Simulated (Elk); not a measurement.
## Magnetic state of Mn3ZnN from several starts

Does Mn3ZnN prefer parallel or opposed moments, or none?

Program: Elk 11.2.3 (patched build). Level of theory: PBE; all-electron APW+lo, Dirac cores, scalar-relativistic bands. Results are calculated unless marked as measured.

## 1. Set-up

It takes space group Pm-3m (No. 221, cubic). The conventional cell has a = 3.902 Å, b = 3.902 Å, c = 3.902 Å, α = 90.00°, β = 90.00°, γ = 90.00°. Mn has 2 N at 1.95 Å nearest. Nearest to Zn lie 12 Mn at 2.76 Å. Nearest to N lie 6 Mn at 1.95 Å. Farther neighbours and most contacts between anions are not listed.

## 2. Run 1 (ferro +++)

Parallel moments need no larger cell; this start tests for a ferromagnetic state only.

The last three numbers of an atom's line are a seed field in its sphere. It points against the wanted moment and shrinks by the factor reducebf each loop.

elk.in

```
tasks
  0

xctype
  20

rgkmax
  7.0

nempty
  12

swidth
  0.001837

reducebf
  0.5

epsengy
  1e-05

maxscl
  100

lmaxi
  3

spinpol
  .true.

sppath
  './'

avec
  7.37371133829 0.00000000000 0.00000000000
  0.00000000000 7.37371133829 0.00000000000
  0.00000000000 0.00000000000 7.37371133829

atoms
  3
  'Mn.in'
  3
  0.0000000000 0.5000000000 0.5000000000   0.000000 0.000000 -0.175000
  0.5000000000 0.0000000000 0.5000000000   0.000000 0.000000 -0.175000
  0.5000000000 0.5000000000 0.0000000000   0.000000 0.000000 -0.175000
  'Zn.in'
  1
  0.0000000000 0.0000000000 0.0000000000   0.000000 0.000000 0.000000
  'N.in'
  1
  0.5000000000 0.5000000000 0.5000000000   0.000000 0.000000 0.000000

ngridk
  8 8 8
```

Run with:

```sh
$ OMP_NUM_THREADS=4 elk
```

Numbers of over 12 decimals in the logs are rounded to 6 here.

The program printed:

```text
┌─────────────────────────┐
│ Elk code version 11.2.3 │
└─────────────────────────┘

All units are atomic (Hartree, Bohr, etc.)

┌─────────────────────────────────────────────────┐
│ Ground-state run starting from atomic densities │
└─────────────────────────────────────────────────┘

Lattice vectors :
   7.373711338       0.000000000       0.000000000
   0.000000000       7.373711338       0.000000000
   0.000000000       0.000000000       7.373711338

Reciprocal lattice vectors :
  0.8521062215       0.000000000       0.000000000
   0.000000000      0.8521062215       0.000000000
   0.000000000       0.000000000      0.8521062215

Unit cell volume      :    400.9206228
Brillouin zone volume :   0.6187015568

Muffin-tin inner radius fraction :   0.1000000000E-01

Nuclei treated as point charges

Species : 1 (Mn)
 parameters loaded from : Mn.in
 name : manganese
 nuclear charge    :   -25.00000000
 electronic charge :    25.00000000
 atomic mass :    100145.9370
 muffin-tin radius :    2.078203240
 number of radial points in muffin-tin :    993
 inner part over the whole radius :   0.9911588207E-02
 number on inner part of muffin-tin    :    697
 approximate nuclear radius :   0.7074591925E-04
 number of mesh points to nuclear radius :    333
 atomic positions (lattice), magnetic fields (Cartesian) :
  1 :   0.00000000  0.50000000  0.50000000    0.00000000  0.00000000 -0.17500000
  2 :   0.50000000  0.00000000  0.50000000    0.00000000  0.00000000 -0.17500000
  3 :   0.50000000  0.50000000  0.00000000    0.00000000  0.00000000 -0.17500000

Species : 2 (Zn)
 parameters loaded from : Zn.in
 name : zinc
 nuclear charge    :   -30.00000000
 electronic charge :    30.00000000
 atomic mass :    119233.3130
 muffin-tin radius :    2.400000000
 number of radial points in muffin-tin :    993
 inner part over the whole radius :   0.9843840322E-02
 number on inner part of muffin-tin    :    701
 approximate nuclear radius :   0.7484757725E-04
 number of mesh points to nuclear radius :    337
 atomic positions (lattice), magnetic fields (Cartesian) :
  1 :   0.00000000  0.00000000  0.00000000    0.00000000  0.00000000  0.00000000

Species : 3 (N)
 parameters loaded from : N.in
 name : nitrogen
 nuclear charge    :   -7.000000000
 electronic charge :    7.000000000
 atomic mass :    25532.65216
 muffin-tin radius :    1.558652430
 number of radial points in muffin-tin :    593
 inner part over the whole radius :   0.9880824446E-02
 number on inner part of muffin-tin    :    405
 approximate nuclear radius :   0.4939692610E-04
 number of mesh points to nuclear radius :    171
 atomic positions (lattice), magnetic fields (Cartesian) :
  1 :   0.50000000  0.50000000  0.50000000    0.00000000  0.00000000  0.00000000

Total number of atoms per unit cell :    5
Total muffin-tin volume :    186.5579130
 ratio of muffin-tin to unit cell volume :   0.4653238132

Spin treatment :
 spin-polarised
 global magnetic field (Cartesian) :    0.000000000       0.000000000       0.000000000
 collinear magnetisation in z-direction

Number of Bravais lattice symmetries :   48
Number of crystal symmetries         :   48
Crystal has inversion symmetry
Real symmetric eigensolver will be used

k-point grid :      8     8     8
k-point offset :    0.000000000       0.000000000       0.000000000
k-point set is reduced with full crystal symmetry group
Total number of k-points :       35

Muffin-tin radius times maximum |G+k| :    7.000000000
 using average radius
Maximum |G+k| for APW functions       :    3.433640722
Maximum (1/2)|G+k|²                   :    5.894944303
Maximum |G| for potential and density :    12.00000000
Constant for pseudocharge density :    7
 order of it for each species :   14  14  14
 order of it for pair densities of each species (exact exchange by exxq0 0: 14) :   10  14   4
Radial integration step length :    1

G-vector grid sizes :     30    30    30
Number of G-vectors :    11753

Maximum angular momentum used for
 APW functions            :    8
 outer part of muffin-tin :    6
 inner part of muffin-tin :    3

Total nuclear charge    :   -112.0000000
Total core charge       :    44.00000000
Total valence charge    :    68.00000000
Total excess charge     :    0.000000000
Total electronic charge :    112.0000000

Effective Wigner radius, rₛ :   0.9489658591

Number of empty states         :     60
Total number of valence states :    190
Total number of core states    :     44

Third-order local-orbitals added for an l without core states : T
Total number of local-orbitals :     99

Exchange-correlation functional :     20     0     0
 Perdew-Burke-Ernzerhof, Phys. Rev. Lett. 77, 3865 (1996)
 gradient requirement :    1
 generalised gradient approximation (GGA)

Smearing type :    3
 Fermi-Dirac
Smearing width :   0.1837000000E-02
Effective electronic temperature (K) :    580.0787206

Mixing type :    3
 Broyden mixing, J. Phys. A: Math. Gen. 17, L317 (1984)

Kohn-Sham potential initialised from atomic data

┌──────────────────────────────┐
│ Self-consistent loop started │
└──────────────────────────────┘

┌─────────────────┐
│ Loop number : 1 │
└─────────────────┘

Energies :
 Fermi                       :     0.215533
 sum of occupied eigenvalues :     -3078.9938458765
 electron kinetic            :      5396.5763257770
 core electron kinetic       :      4822.1994662822
 Coulomb                     :     -10489.003412818
 Coulomb potential           :     -8171.6219670033
 nuclear-nuclear             :     -898.86030822203
 electron-nuclear            :     -11037.995677738
 Hartree                     :      1447.8525731415
 Madelung                    :     -6403.1924293166
 xc potential                :     -303.57232044613
 xc effective B-field        :    -0.407089
 external B-field            :      0.000000
 exchange                    :     -230.12409430741
 correlation                 :     -5.118835
 electron entropic           :    -0.17218321655141E-02
 total energy                :     -5327.6717378329
 (external B-field energy excluded from total)

Density of states at Fermi energy :    151.2028301
 (states/Hartree/unit cell)

Estimated indirect band gap :   0.3560376914E-04
 from k-point 14 to k-point 22
Estimated direct band gap   :   0.2905939093E-03
 at k-point 23

Charges :
 core                        :    44.00000000
 valence                     :    68.00000000
 interstitial                :    7.529936413
 muffin-tins (core leakage)
  species : 1 (Mn)
   atom 1                    :    23.14299903     ( -0.2162300436E-06)
   atom 2                    :    23.14299903     ( -0.2162300436E-06)
   atom 3                    :    23.14299903     ( -0.2162300436E-06)
[...]
atom 1                    :    2.573124623
   atom 2                    :    2.573124623
   atom 3                    :    2.573124623
  species : 2 (Zn)
   atom 1                    :   0.1819827458E-01
  species : 3 (N)
   atom 1                    :   0.6306006940E-03
 total in muffin-tins        :    7.738202743
 total moment                :    8.045805968

┌─────────────────┐
│ Loop number : 2 │
└─────────────────┘

Energies :
 Fermi                       :     0.216720
 sum of occupied eigenvalues :     -3078.9959524533
 electron kinetic            :      5392.0499918079
 core electron kinetic       :      4819.7339852410
 Coulomb                     :     -10489.327683071
 Coulomb potential           :     -8171.4360182868
 nuclear-nuclear             :     -898.86030822203
 electron-nuclear            :     -11038.821184027
 Hartree                     :      1448.3538091786
 Madelung                    :     -6403.6096739272
 xc potential                :     -299.26061663373
 xc effective B-field        :    -0.405230
 external B-field            :      0.000000
 exchange                    :     -230.14260126765
 correlation                 :     -5.119565
 electron entropic           :    -0.17284099101521E-02
 total energy                :     -5332.5415857928
 (external B-field energy excluded from total)

Density of states at Fermi energy :    152.0498898
 (states/Hartree/unit cell)

Estimated indirect band gap :   0.1793462225E-03
 from k-point 14 to k-point 23
Estimated direct band gap   :   0.3971430112E-03
 at k-point 34

Charges :
 core                        :    44.00000000
 valence                     :    68.00000000
 interstitial                :    7.534007847
 muffin-tins (core leakage)
  species : 1 (Mn)
   atom 1                    :    23.14016280     ( -0.2162304291E-06)
   atom 2                    :    23.14016280     ( -0.2162304291E-06)
   atom 3                    :    23.14016280     ( -0.2162304291E-06)
  species : 2 (Zn)
   atom 1                    :    28.50565921     (  0.8714831579E-04)
  species : 3 (N)
   atom 1                    :    6.539844549     (  0.2118707380E-05)
 total in muffin-tins        :    104.4659922
 total calculated charge     :    111.9995395
 total charge                :    112.0000000
 error                       :   0.4605331757E-03

Moments :
 interstitial                :   0.3064188236
 muffin-tins
  species : 1 (Mn)
   atom 1                    :    2.566936102
   atom 2                    :    2.566936102
   atom 3                    :    2.566936102
  species : 2 (Zn)
   atom 1                    :   0.1031167506E-01
  species : 3 (N)
   atom 1                    :  -0.1613042722E-02
 total in muffin-tins        :    7.709506938
 total moment                :    8.015925762

RMS change in Kohn-Sham potential (target) :    5.453163790     (  0.1000000000E-05)
Absolute change in total energy (target)   :    4.869847960     (  0.1000000000E-04)

[... loops 3 to 40 left out ...]

┌──────────────────┐
│ Loop number : 41 │
└──────────────────┘

Energies :
 Fermi                       :     0.327350
 sum of occupied eigenvalues :     -3070.1634785532
 electron kinetic            :      5402.8474964234
 core electron kinetic       :      4822.0160540351
 Coulomb                     :     -10494.172406310
 Coulomb potential           :     -8167.2892480144
 nuclear-nuclear             :     -898.86030822203
 electron-nuclear            :     -11052.525886542
 Hartree                     :      1457.2137884539
 Madelung                    :     -6410.5277823028
 xc potential                :     -305.37348631950
 xc effective B-field        :    -0.348242
 external B-field            :      0.000000
 exchange                    :     -230.38309841731
 correlation                 :     -5.136966
 electron entropic           :    -0.18328456535132E-02
 total energy                :     -5326.8468073000
 (external B-field energy excluded from total)

Density of states at Fermi energy :    164.6511185
 (states/Hartree/unit cell)

Estimated indirect band gap :   0.2917918522E-03
 from k-point 33 to k-point 33
Estimated direct band gap   :   0.2917918522E-03
 at k-point 33

Charges :
 core                        :    44.00000000
 valence                     :    68.00000000
 interstitial                :    7.645495697
 muffin-tins (core leakage)
  species : 1 (Mn)
   atom 1                    :    23.15753194     ( -0.2162334720E-06)
   atom 2                    :    23.15753194     ( -0.2162334720E-06)
   atom 3                    :    23.15753194     ( -0.2162334720E-06)
  species : 2 (Zn)
   atom 1                    :    28.99974284     (  0.8073449302E-04)
  species : 3 (N)
   atom 1                    :    5.882165655     (  0.2153293525E-05)
 total in muffin-tins        :    104.3545043
 total calculated charge     :    111.9995773
 total charge                :    112.0000000
 error                       :   0.4226955104E-03

Moments :
 interstitial                :   0.2566803379
 muffin-tins
  species : 1 (Mn)
   atom 1                    :    2.369753738
   atom 2                    :    2.369753738
   atom 3                    :    2.369753738
  species : 2 (Zn)
   atom 1                    :  -0.9990824341E-01
  species : 3 (N)
   atom 1                    :  -0.1073228981
 total in muffin-tins        :    6.902030072
 total moment                :    7.158710410

RMS change in Kohn-Sham potential (target) :   0.3697052527E-07 (  0.1000000000E-05)
Absolute change in total energy (target)   :   0.7699231901E-05 (  0.1000000000E-04)

Convergence targets achieved

┌──────────────────┐
│ Loop number : 42 │
└──────────────────┘

Energies :
 Fermi                       :     0.327350
 sum of occupied eigenvalues :     -3070.1634892132
 electron kinetic            :      5402.8474797049
 core electron kinetic       :      4822.0160467566
 Coulomb                     :     -10494.172403546
 Coulomb potential           :     -8167.2892529146
 nuclear-nuclear             :     -898.86030822203
 electron-nuclear            :     -11052.525876225
 Hartree                     :      1457.2137809009
 Madelung                    :     -6410.5277770885
 xc potential                :     -305.37347678354
 xc effective B-field        :    -0.348239
 external B-field            :      0.000000
 exchange                    :     -230.38309607759
 correlation                 :     -5.136966
 electron entropic           :    -0.18328582217011E-02
 total energy                :     -5326.8468191265
 (external B-field energy excluded from total)

Density of states at Fermi energy :    164.6525405
 (states/Hartree/unit cell)

Estimated indirect band gap :   0.2917548468E-03
 from k-point 33 to k-point 33
Estimated direct band gap   :   0.2917548468E-03
 at k-point 33

Charges :
 core                        :    44.00000000
 valence                     :    68.00000000
 interstitial                :    7.645496320
 muffin-tins (core leakage)
  species : 1 (Mn)
   atom 1                    :    23.15753197     ( -0.2162333939E-06)
   atom 2                    :    23.15753197     ( -0.2162333939E-06)
   atom 3                    :    23.15753197     ( -0.2162333939E-06)
  species : 2 (Zn)
   atom 1                    :    28.99974247     (  0.8073449414E-04)
  species : 3 (N)
   atom 1                    :    5.882165292     (  0.2153293440E-05)
 total in muffin-tins        :    104.3545037
 total calculated charge     :    111.9995773
 total charge                :    112.0000000
 error                       :   0.4226956565E-03

Moments :
 interstitial                :   0.2566778797
 muffin-tins
  species : 1 (Mn)
   atom 1                    :    2.369742336
   atom 2                    :    2.369742336
   atom 3                    :    2.369742336
  species : 2 (Zn)
   atom 1                    :  -0.9990776746E-01
  species : 3 (N)
   atom 1                    :  -0.1073238712
 total in muffin-tins        :    6.901995369
 total moment                :    7.158673249

┌──────────────────────────────┐
│ Self-consistent loop stopped │
└──────────────────────────────┘

Wrote STATE.OUT
```

Run time: 8.7 min. Hardware: 4 threads of Arm Neoverse V1, shared host; peak memory 0.47 GiB.

Spin moment in the muffin-tin sphere by atom:

| atom | spin moment in the muffin-tin sphere (μB) |
| --- | --- |
| Mn1 | 2.37 |
| Mn2 | 2.37 |
| Mn3 | 2.37 |
| Zn4 | -0.10 |
| N5 | -0.11 |

Numbers from this step:

| Item | Value |
| --- | --- |
| density of states at the Fermi level | 6.051 states/eV/cell |
| moment between the spheres | 0.2567 μB |
| magnetization | 7.159 μB |
| final state | ferromagnetic |

After 42 cycles the largest moment stands at 2.37 μB.

(Part 1 of 2 ends here.)

[Logs and program files are shortened in this print: banners, set-up blocks, solver, clock and traceback lines can be left out without a mark of their own.]

[Logs are printed without paths, hosts, clocks, repeated set-up lines and the standing remarks that a program may print on its own settings, such as how far it seeks lower states.]

[Hosts, paths, dates, database ids (printed as entryN), source tags and the programs' standing remarks are cut or masked in the printed files.]

[Where a cell is said to come from a database of computed structures, the database is the Materials Project.]
